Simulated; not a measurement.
# The substitutional impurity Cd_Ca in CaC2 (C2/m) at charge −1, part 2 of 2

How does the lattice of CaC2 (C2/m) respond to Cd_Ca at charge −1, and which states lie at the filling edge? The model is a cell of 54 host atoms with 1 Ca taken out and 1 Cd put in.

Plane-wave PAW DFT, PBEsol; relaxation and single points of a defect supercell at fixed charge in a uniform background.

So far: Set-up; Geometry, PBEsol.

## (3) Single point on the relaxed structure

Level of this step: plane-wave PAW DFT, PBEsol; single point of a charged defect supercell on the structure relaxed with PBEsol.

The relaxed structure is kept and the sampling changed to a 2×2×2 shifted mesh. This run also reports how far each state near the gap is spread, and the spin density at the nuclei.

The sampling is now a 2×2×2 shifted mesh.

qm1_M1.point/input.yaml

```yaml
crystal:
  checkpoint: "../qm1_M1.relax.run"
  host: checkpoint
total_charge: -1
basis:
  ecutwfc: 420
  xc_grid: 2
hamiltonian:
  xc: pbesol
kpoints:
  mp_grid: { grid: [2, 2, 2], shift: [0.5, 0.5, 0.5] }
magnetization:
  spin_polarized: true
  initial_magnetization: 1
  spin_locking: { lock_magnetization: hard }
scf:
  occupations: { method: fermi_dirac, width: 0.01 }
  max_iter: 80
output:
  forces: true
  eigenvalues: true
  charged_corrections:
    epsilon: [[4.32, 0.0, -0.05], [0.0, 3.7, 0.0], [-0.05, 0.0, 4.23]]
    static_epsilon: [[8.89, 0.0, 0.78], [0.0, 9.15, 0.0], [0.78, 0.0, 9.66]]
    defect_position: [0.400864, 0.400864, 0.24649]
  eigenstates: { localisation: true }
  populations: true
  efg: {}
  band_densities: [{ bands: [v1, v1] }, { bands: [c1, c1] }]
  write_density: true
  write_potential: true
  volumetric_format: npy
checkpoint:
  read: "../qm1_M1.relax.run"
  write: "../qm1_M1.point.run"
  compress: false
  write_wavefunctions: false
  write_every: 100000
```

The run is started by

```
dft run input.yaml --threads 4 --pin off --max-ram 6594MiB --backend cpu --events-out ev --progress --plain --runs-dir out
```

Numbers of over 12 decimals in the logs are rounded to 6 here.

What it wrote:

```text
[...]
crystal.checkpoint: the structure is that of <dir>, a `relax` run, at its step 7: its result, under pbesol at a charge of -1 e; 54 atoms read, 0 with a starting moment; crystal.structure_sha256 for this input is
Cd: output.efg is read without spin–orbit coupling, which moves field gradients at and beside such atoms by some per cent and up to a factor of two; PAW files take it under magnetization.noncollinear and magnetization.spin_orbit
[...]
Crystal: 54 atoms, lattice volume = 844.891 Å³
Basis set: ecut = 420 eV, 16489 PW (Γ), exchange–correlation on 162×162×100 points (8 copies of the dense FFT grid, shifted against one another)
Bands: 222, of which v1, the nominal top of the filled ones, is band 168 counted from 1 (167 counted from 0)
Symmetry: 1 space group operations
[...]
k-points: 4 of 8 (time reversal used)
[...]
Stability of the state it starts from, as read at its close in the collinear treatment: not read negative (Ritz values of 1 − χ₀K, real part plus size of imaginary part, from 1.1 to 1.4, by its mixing steps under no symmetry); [...]
Starting moments: Σ|m| = 1 μB on 54 of 54 sites; this step starts from the density that it was given
[...]
iter 1 solved again at ethr=9.87e-7 eV; its pass at ethr=3.10e-3 eV (dr2=3.31e-3 eV) is discarded
SCF iter   1: F=—  HF=-47543.946235 eV  |F-HF|=—  |Δ(HF+E_count)|=         —  Δρ=5.16e-4 (↑5.16e-4 ↓7.96e-5)  dr2=3.24e-3  dr2_m=5.07e-4  M=1.000 μB ∫|m|=1.028 μB  β_m=0.30  ethr=9.87e-7  ⟨swp⟩=10.5  Hψ=14608  notcnv=0  defer=72
[...]
spin=Collinear: Kerker preconditioning applied to the charge; magnetization (m = ρ↑ − ρ↓) channel mixes plain (no charge-response kernel on spin).
SCF iter   2: F=—  HF=-47543.946769 eV  |F-HF|=—  |Δ(HF+E_count)|=   5.33e-4  Δρ=3.98e-4 (↑3.98e-4 ↓6.27e-5)  dr2=2.29e-3  dr2_m=2.88e-4  M=1.000 μB ∫|m|=1.027 μB  β_m=0.59  ethr=9.66e-7  ⟨swp⟩=1.4  Hψ=2029  notcnv=0  defer=58
[...]
SCF iter   9: F=-47543.948281 eV  HF=-47543.948281 eV  |F-HF|=4.32e-8  |Δ(HF+E_count)|=   2.91e-8  Δρ=6.12e-7 (↑5.66e-7 ↓6.12e-7)  dr2=5.89e-8  dr2_m=1.40e-10  M=1.000 μB ∫|m|=1.025 μB  ethr=2.99e-11  ⟨swp⟩=22.9  Hψ=14036  notcnv=0
SCF 1 converged in 9 iterations: F = -47543.948281 eV  dr2 = 5.89e-8
[...]
SCF converged after 9 iterations
[...]
Magnetization: 1.0000 μB (168.0000 up, 167.0000 down)
Absolute magnetization: 1.0267 μB (∫|ρ↑−ρ↓|, with the PAW one-centre terms)
[...]
Per-site moments (μB) at R_I (Å): [(0.00766363, 1.041298), (0.010657, 1.039709), (0.0015855, 0.518981), [... 51 left out ...]
Free energy (F): -47543.948281 eV
[...]
Internal energy: -47543.944610 eV  (E = F + TS)
E sigma→0 (E₀):  -47543.946446 eV
Entropy (-TS):   -0.003670 eV (-0.068 meV/atom)
Fermi energy:    7.156999 (↑ 7.198742, ↓ 5.947433) eV
[...]
--- Forces (eV/Å), atoms counted from 1 ---
  atom   1  Ca    -0.00148119     0.00969258    -0.00807135
  atom   2  Ca     0.00403762     0.00601599    -0.00806150
  [... 1 atom left out ...]
  atom   4  C      0.00038750    -0.02175703    -0.00265384
  [... 5 atoms left out ...]
  atom  10  C     -0.01268466    -0.04400043     0.00213661
  atom  11  C     -0.02773591    -0.02571637     0.04446796
  atom  12  C      0.03322329     0.01901955    -0.02360690
  [... 9 atoms left out ...]
  atom  22  C     -0.00684978     0.00388084    -0.01881155
  atom  23  C      0.02555202    -0.02376480     0.00383442
  atom  24  C     -0.00717898     0.01991110     0.01117890
  [... 1 atom left out ...]
  atom  26  Cd    -0.00115013    -0.00023505    -0.01305479
  atom  27  C     -0.00218650     0.02184669     0.00560315
  [... 1 atom left out ...]
  atom  29  C      0.00296559    -0.03188592     0.01656810
  [... 25 atoms left out ...]
  max |Σ_I F_I| component: 1.25e-4 eV/Å
--- PAW observables at the nuclei: V_zz in 10²¹ V/m², potentials from the cell's mean, atoms counted from 1 ---
  [... 6 lines on atoms farther from the defect left out ...]
  atom   4  C  V_zz =    -6.442173   η = 0.0597   by run symmetry: allowed
            electrostatic potential = -414.280705 V   contact ρ = 863.815198 e/Å³   contact ρ_s (e/Å³): all electrons -0.000378, valence +0.001162
  [... 10 lines on atoms farther from the defect left out ...]
  atom  10  C  V_zz =    -5.795245   η = 0.0242   by run symmetry: allowed
[...]
atom  11  C  V_zz =    -6.769642   η = 0.0626   by run symmetry: allowed
[...]
atom  12  C  V_zz =    -6.619955   η = 0.0583   by run symmetry: allowed
[...]
atom  22  C  V_zz =    -5.713942   η = 0.0141   by run symmetry: allowed
[...]
atom  23  C  V_zz =    -6.770612   η = 0.0930   by run symmetry: allowed
[...]
atom  24  C  V_zz =    -6.520424   η = 0.0742   by run symmetry: allowed
[...]
atom  26  Cd V_zz =    +6.105528   η = 0.2207   by run symmetry: allowed
[...]
atom  27  C  V_zz =    -6.352213   η = 0.0687   by run symmetry: allowed
[...]
atom  29  C  V_zz =    -5.743430   η = 0.0304   by run symmetry: allowed
[...]
F Makov-Payne    = n/a  (the rows are of the electrons' constant alone; dft place-levels tells what screens the charge)
[...]
--- Band table (eV; the first three rows and the last of 8) ---
[...]
[... further k-points left out ...]
--- Löwdin populations: 54 sites ---
  site symbol       q [e]    m [muB]
     0     Ca      8.3894     0.0008
     1     Ca      8.3858     0.0011
  [... 1 atom left out ...]
     3      C      4.6769     0.0046
  [... 5 atoms left out ...]
     9      C      4.6911     0.0087
    10      C      4.6894     0.0150
    11      C      4.7014     0.0175
  [... 9 atoms left out ...]
    21      C      4.6830     0.0108
    22      C      4.6881     0.0197
    23      C      4.7147     0.0208
  [... 1 atom left out ...]
    25     Cd     18.5604     0.0005
    26      C      4.6878     0.0060
  [... 1 atom left out ...]
    28      C      4.6918     0.0233
  [... 25 atoms left out ...]
  spilling = 0.013619 (of n_electrons = 335.000000)
--- Band densities, each state counted as filled ---
  window                                       electrons  max residual (eV)  cut levels
  bands: [v1, v1]                    1.000000 + 1.000000             7.6e-5           0
  bands: [c1, c1]                    1.000000 + 1.000000             8.3e-5           0
```

Elapsed: 1.9 min, on 4 threads of Arm Neoverse V2, shared host; peak memory 3.9 GiB.

In the SCF lines HF is the Harris–Foulkes energy and dr2 the Hartree energy of the density residual, in eV; the loop may stop once dr2 is under the threshold and the program's other checks hold. Hψ counts applications of the Hamiltonian.

Under PBEsol at a 2×2×2 shifted mesh the largest force component on this structure is 0.04 eV/Å.

From eigenstates.tsv, first k-point; energies on the run's zero. The participation number counts the atoms that a state is spread over, of 54; bands count from 0.

```
spin  band  energy (eV)  occupation  participation  largest share on  share
down   161        4.364        1.00           32.9                C4   0.06
down   162        4.433        1.00           23.2               C35   0.08
down   163        4.490        1.00           22.1               C53   0.11
down   164        4.534        1.00           27.9                C5   0.08
down   165        4.563        1.00           14.7               C23   0.16
down   166        4.753        1.00           13.0               C29   0.15
down   167        7.115        0.00           49.8               C35   0.03
down   168        7.248        0.00           47.4               C47   0.03
down   169        7.687        0.00           50.6              Ca25   0.03
down   170        7.723        0.00           50.2               C35   0.03
down   171        7.915        0.00           49.0               C21   0.03
  up   163        4.474        1.00           22.8               C53   0.11
  up   164        4.517        1.00           28.3                C5   0.08
  up   165        4.549        1.00           14.7               C23   0.15
  up   166        4.740        1.00           13.0               C29   0.15
  up   167        7.050        1.00           49.5               C35   0.03
  up   168        7.205        0.36           47.3               C47   0.03
  up   169        7.631        0.00           50.6              Ca25   0.03
  up   170        7.680        0.00           50.2               C35   0.03
  up   171        7.873        0.00           49.1               C21   0.03
  up   172        8.249        0.00           20.0              Cd26   0.13
  up   173        8.502        0.00           46.7                C5   0.03
```

Löwdin populations of the atoms near the centre, and their excess over far atoms of the same element, which can also hold differences between inequivalent host sites (the log counts sites from 0):

```
atom  distance from the centre (Å)  electrons  excess
Cd26                          0.23     18.560       -
 C22                          2.41      4.683  -0.024
 C10                          2.49      4.691  -0.016
 C29                          2.50      4.692  -0.015
 C23                          2.63      4.688  -0.019
 C11                          2.65      4.689  -0.018
  C4                          2.73      4.677  -0.030
 C27                          2.73      4.688  -0.019
```

The atoms' spheres hold 0.24 of the 1 μB, none over 0.02 μB.

Contact couplings A = (2/3) μ0 ge μB gN μN ρs / (2S h), for each element's most abundant magnetic isotope:

```
atom  isotope  distance from the centre (Å)  contact spin density (e/Å³)  A (MHz)
Cd26    111Cd                          0.23                      -0.0417      5.9
 C54      13C                          6.04                      -0.0167     -2.8
 C36      13C                          5.89                      -0.0164     -2.7
 C35      13C                          6.16                      -0.0160     -2.7
  C5      13C                          5.09                      -0.0160     -2.7
 C48      13C                          5.86                      -0.0155     -2.6
 C41      13C                          4.50                      -0.0154     -2.6
 C17      13C                          4.55                      -0.0153     -2.5
 C18      13C                          5.34                      -0.0150     -2.5
 C42      13C                          5.36                      -0.0149     -2.5
```

Spin density in the bc plane at fractional x = 0.400, through the centre, with atoms of Ca and C and Cd within 0.45 Å of it.

Ten even steps from '0' (-0.35 × 1e-3 e/Å³) to '9' (5.67 × 1e-3 e/Å³), each cell a mean:
```
3344454100111224552001233445641012
4443321012222223310023333333210244
5432110134332221100234433321002565
5321101344432211001344433210024666
4310012344322100012444432100135665
3100012333211000122333321001234455
2001122222100011122223310011222344
1122221111001321111112201222111123
6963211000147521110011135321110011
7853210000145311000000144321100001
3442110000111100000000123221000001
1232100000000000000000012210000000
1353000000000010000010113420000000
1463111000000121000111126621111111
2344411110001352000111234543111111
1244211111000242001122213542112222
0254211111000121001221103532223321
0243223321000000123321013433355320
1233457631000001367410012334797310
2334578510001113686200123346995101
```
Columns run along b (12.0 Å), rows up along c (7.3 Å). Atoms in or near the plane, at fractional coordinates: Ca at (0.07, 0.25), C at (0.02, 0.56), Cd at (0.41, 0.25), C at (0.36, 0.57), Ca at (0.74, 0.24), C at (0.69, 0.56).

Electrostatic potential energy in the bc plane at fractional x = 0.400, through the centre, with atoms of Ca and C and Cd within 0.45 Å of it. With pseudopotentials it is smooth inside the atoms' cores, unlike the true potential.

Values in eV, 11 rows by 16 columns, each cell a mean:
```
 10  10   8   7   9  10  10   9   7   8   9  10  10   7   8   9
 10  10   8   6   8  10  10   8   6   7   9  10   9   7   6   9
 10   9   6   5   8  10  10   8   5   7   9  10   8   6   6   9
  0   8   8   8   8  -1   6   8   7   8   4   4   9   8   8   6
-27   7  10  10   2 -32   0  10  10   8 -20 -11   9  10   9 -11
 -2   8   9   9   4  -4   7   9   9   5  -3   3   8   9   8  -1
  5  -2   3   8   9   8   2   0   6   6   7   2  -1   6   8   8
-15 -33  -9   8  10   1 -18 -17   3   8   3 -25 -29   1   9   7
-27 -34  -5   9   9  -6 -24 -17   5   8  -4 -35 -28   3   9   4
 -7  -7   6   7   8   1  -9   0   6   7   2 -11  -2   7   8   6
  7   8   7   4   9   9   8   7   2   7   8   7   8   5   6   8
```
Columns run along b (12.0 Å; values clipped at the 3rd and 97th percentile), rows up along c (7.3 Å). Atoms in or near the plane, at fractional coordinates: Ca at (0.07, 0.25), C at (0.02, 0.56), Cd at (0.41, 0.25), C at (0.36, 0.57), Ca at (0.74, 0.24), C at (0.69, 0.56).

Valence density in the bc plane at fractional x = 0.400, through the centre, with atoms of Ca and C and Cd within 0.45 Å of it. It is the smooth field of the valence electrons, not physical close to the nuclei.

Ten steps, logarithmic in the rise over the least value, from '0' (0 e/Å³) to '9' (22 e/Å³), each cell a mean:
```
0000011111000000112110000001111100
0000001110000000011110000000111100
0000000110000000001100000000011000
0000000000000000000000000000000000
0000000000000000000000000000000000
1110000000011110000000111100000001
3321000001233210000001222110000012
4431000001344310000012343210000123
4321000012344310000123443200000134
3210000012333200000123332100001233
2100000112221100001222221000001222
1101000111111111111222110000001111
0233210011001244311111012332000110
2466420000013687521000135654100000
3677520000025899620000146764100001
4676410000026898520000256763100001
3554211110025675211100145531111001
1221112211012332122110012211121100
0000122211000111222210000001222100
0000112211000001222210000001222100
```
Columns run along b (12.0 Å), rows up along c (7.3 Å). Atoms in or near the plane, at fractional coordinates: Ca at (0.07, 0.25), C at (0.02, 0.56), Cd at (0.41, 0.25), C at (0.36, 0.57), Ca at (0.74, 0.24), C at (0.69, 0.56).

From the caveats of place-levels on the PBEsol run of this state at a 2×2×2 shifted mesh, each cut to its opening words:

- charge −1 (1 μB): how wide its charge is, is not read beside other atoms or cores, and a band state would take no correction
- charge −1 (1 μB): a band-filling correction moves a carrier to the host's band edge, which changes its energy by -0.634 eV
- charge −1 (1 μB): its alignment with the host at atomic sites is doubtful: the mean over the far sites moves by -0.0819 eV from their farther parts to their nearer, more than [...]
- charge −1 (1 μB): its sublattices stand up to 0.0598 Å off the host's, which by the two runs' forces adds about +0.02 eV to its energy against the host's, and moves the band [...]
- charge −1 (1 μB): its displacements don't fall off away from the defect: farther atoms stand 0.049 Å off the host's places
- charge −1 (1 μB): its moments are held at its close (magnetization.spin_locking), by a field of 0.042 eV a Bohr magneton, and its energy and levels are of the state that this [...]

## (4) Outcome

```json
{
 "charge": "−1",
 "total moment": "1.00 μB, locked in the input",
 "energy gained in the first finished relaxation of this state as set up": "3.46 eV, from the randomly displaced start",
 "largest displacement from the ideal sites": "0.22 Å",
 "neighbours of Cd26": "C 2.31, C 2.34, C 2.37, C 2.74, C 2.77, C 2.87, C 2.90 Å",
 "move of Cd26 off its site": "0.22 Å",
 "states at the filling edge": "filled in part"
}
```

At charge −1 the cell relaxes by 3.46 eV from its start (a figure that depends in part on that start) in its first finished relaxation; after the last one (PBEsol) atoms stand up to 0.22 Å from the ideal sites. place-levels (PBEsol) holds charge −1 at 1 μB, and puts (0/−1) at 2.11 eV (with band filling) above the valence top, with a gap of 2.05 eV. The energy fell by 3.458 eV from the randomly displaced start; against the sites as typed, Cd26 ends farthest off, by 0.22 Å, once the mean shift is taken out. Under PBEsol at a 2×2×2 shifted mesh, some levels at the filling edge are filled in part, under a smearing of 0.01 eV. Under PBEsol at a 2×2×2 shifted mesh, the place-levels run that reads this state adds a band-filling term of -0.63 eV, which it does where it finds carriers beyond a band edge of the host. Under PBEsol the spin or a carrier reads as spread out; as far as it is, those hyperfine couplings shrink as the cell grows and aren't those of a centre alone. What this leaves open: the images are only 7.3 Å apart; PBEsol makes the gap too small and tends to spread out bound carriers; spin–orbit coupling, which can matter with heavy atoms, is left out.

[Logs are printed without paths, hosts, clocks, repeated set-up lines and the standing remarks that a program may print on its own settings, such as how far it seeks lower states.]

[Hosts, paths, dates, database ids (printed as entryN), source tags and the programs' standing remarks are cut or masked in the printed files.]

[A defect's name tells the site on which it was built; relaxed atoms can leave that site.]

[For some hosts the program warned that the k-mesh of the response run may be too coarse for force constants and the static dielectric constant; such warnings are not shown here.]
